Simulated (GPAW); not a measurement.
Consider KAgF3 (Cmmm).

```xyz
5
Lattice="3.0930 -3.1350 0.0000 3.0930 3.1350 0.0000 0.0000 0.0000 4.1500" Properties=species:S:1:pos:R:3 pbc="T T T"
Ag    3.0930    0.0000    0.0000
K     0.0000    0.0000    2.0750
F     3.0930    0.0000    2.0750
F     1.5465    1.5675    0.0000
F     1.5465   -1.5675    0.0000
```

Absorber: atom 4, with 2 Ag at 2.20 Å (linear, site symmetry 2/m). Method: GPAW, LDA, excited-electron core hole (neutral cell), 20-atom cell with 7.4 Å between holes, 4×4×4 k points, dipole transitions, Gaussian full width 0.9 eV up to 4 eV, rising linearly to 3.5 eV at 25 eV.

**Question.** What does the F K edge look like?

Main maxima up to 24 eV above the zero (height): 0.3 eV (0.21), 6.3 eV (2.31), 11.5 eV (1.00) and 17.6 eV (1.56). A K edge sees empty p states on the absorber. The total-energy difference is 686.31 eV. One term is added: -9.89 eV, since the hole is spin-paired here and a spin-polarised one costs that much less in the free atom (computed apart). The photon energy is then 676.42 eV. The functional leaves an error in such absolute values: in the free atom LDA prices this hole 4.7 eV below PBE (computed apart), and PBE is itself good to a few eV.

The F K spectrum (energy from the lowest empty level; intensity scaled to a mean of 1 over the first 20 eV; polarised curves are means over the symmetry-equivalent atoms):

```
E (eV)  isotropic  ε ∥ x  ε ∥ y  ε ∥ z
  -2.0       0.00   0.00   0.00   0.00
  -1.4       0.00   0.00   0.00   0.00
  -0.8       0.01   0.01   0.01   0.00
  -0.2       0.11   0.17   0.17   0.00
   0.4       0.20   0.29   0.30   0.00
   1.0       0.05   0.08   0.08   0.00
   1.6       0.00   0.00   0.00   0.00
   2.2       0.02   0.02   0.02   0.01
   2.8       0.07   0.08   0.08   0.04
   3.4       0.18   0.23   0.23   0.09
   4.0       0.62   0.77   0.81   0.29
   4.6       1.25   1.52   1.61   0.61
   5.2       1.63   1.83   1.96   1.09
   5.8       2.09   2.05   2.16   2.07
   6.4       2.30   2.02   2.09   2.78
   7.0       2.13   1.91   1.99   2.48
   7.6       2.13   2.15   2.16   2.09
   8.2       1.90   2.03   1.93   1.75
   8.8       1.36   1.51   1.39   1.18
   9.4       1.02   1.22   1.12   0.72
  10.0       0.92   1.11   1.03   0.62
  10.6       0.93   1.07   1.01   0.70
  11.2       0.99   1.08   1.02   0.86
  11.8       0.98   1.01   0.97   0.95
  12.4       0.85   0.86   0.84   0.85
  13.0       0.66   0.69   0.68   0.61
  13.6       0.50   0.54   0.54   0.41
  14.2       0.41   0.44   0.45   0.33
  14.8       0.43   0.45   0.45   0.41
  15.4       0.62   0.59   0.59   0.66
  16.0       0.93   0.84   0.84   1.12
  16.6       1.28   1.10   1.09   1.66
  17.2       1.51   1.23   1.22   2.09
  17.8       1.55   1.21   1.19   2.24
  18.4       1.41   1.08   1.06   2.09
  19.0       1.19   0.92   0.91   1.75
  19.6       0.98   0.78   0.79   1.37
  20.2       0.82   0.69   0.72   1.05
  20.8       0.74   0.66   0.72   0.84
  21.4       0.74   0.71   0.79   0.74
  22.0       0.82   0.83   0.91   0.72
  22.6       0.93   0.98   1.07   0.75
  23.2       1.06   1.14   1.21   0.82
  23.8       1.17   1.27   1.32   0.90
  24.4       1.25   1.36   1.39   0.98
  25.0       1.30   1.41   1.43   1.07
  25.6       1.35   1.43   1.45   1.16
  26.2       1.39   1.45   1.47   1.23
  26.8       1.44   1.49   1.52   1.31
  27.4       1.51   1.56   1.60   1.38
  28.0       1.61   1.66   1.71   1.45
  28.6       1.71   1.78   1.82   1.54
  29.2       1.80   1.89   1.90   1.62
  29.8       1.85   1.95   1.93   1.66
  30.4       1.83   1.96   1.89   1.65
  31.0       1.75   1.89   1.79   1.57
  31.6       1.61   1.76   1.63   1.44
```

The primitive cell holds an odd number of electrons, so a spin-paired run has to come out metallic; that is right for a metal, but some such compounds are magnetic or distorted insulators. The crystal has 2 inequivalent F sites and not all are shown here, while a measurement adds them all. The mesh is coarse (0.26 Å⁻¹ between points), so small maxima may be mesh ripples. The structure is a published determination, not relaxed.

Measured cost of the runs behind these results (GPAW, LDA, KAgF3, cutoff 500 eV), all on 4 MPI ranks of Arm Neoverse N1, shared host:

| run | atoms | k-mesh | spectrum's k-mesh | empty bands | core hole | wall time |
| --- | --- | --- | --- | --- | --- | --- |
| SCF | 5 | 6×6×6 | – | – | – | 34 s |
| core-level spectrum | 20 | 3×3×3 | 4×4×4 | 194 | XCH | 19 min |

[Banner, clock and machine lines of the logs are left out without a mark of their own.]

[Logs are printed without paths, hosts, clocks, repeated set-up lines and the standing remarks that a program may print on its own settings, such as how far it seeks lower states.]

[Hosts, paths, dates, database ids (printed as entryN), source tags and the programs' standing remarks are cut or masked in the printed files.]

[Lists of maxima count a maximum above −3 eV only where it reaches 4 % of the highest in the window and stands out from its surroundings by 2 % of it (1.5 % where it reaches 55 %); shoulders and weaker maxima are passed over, and of the rest the first, up to two pre-edge ones and the few strongest are named.]
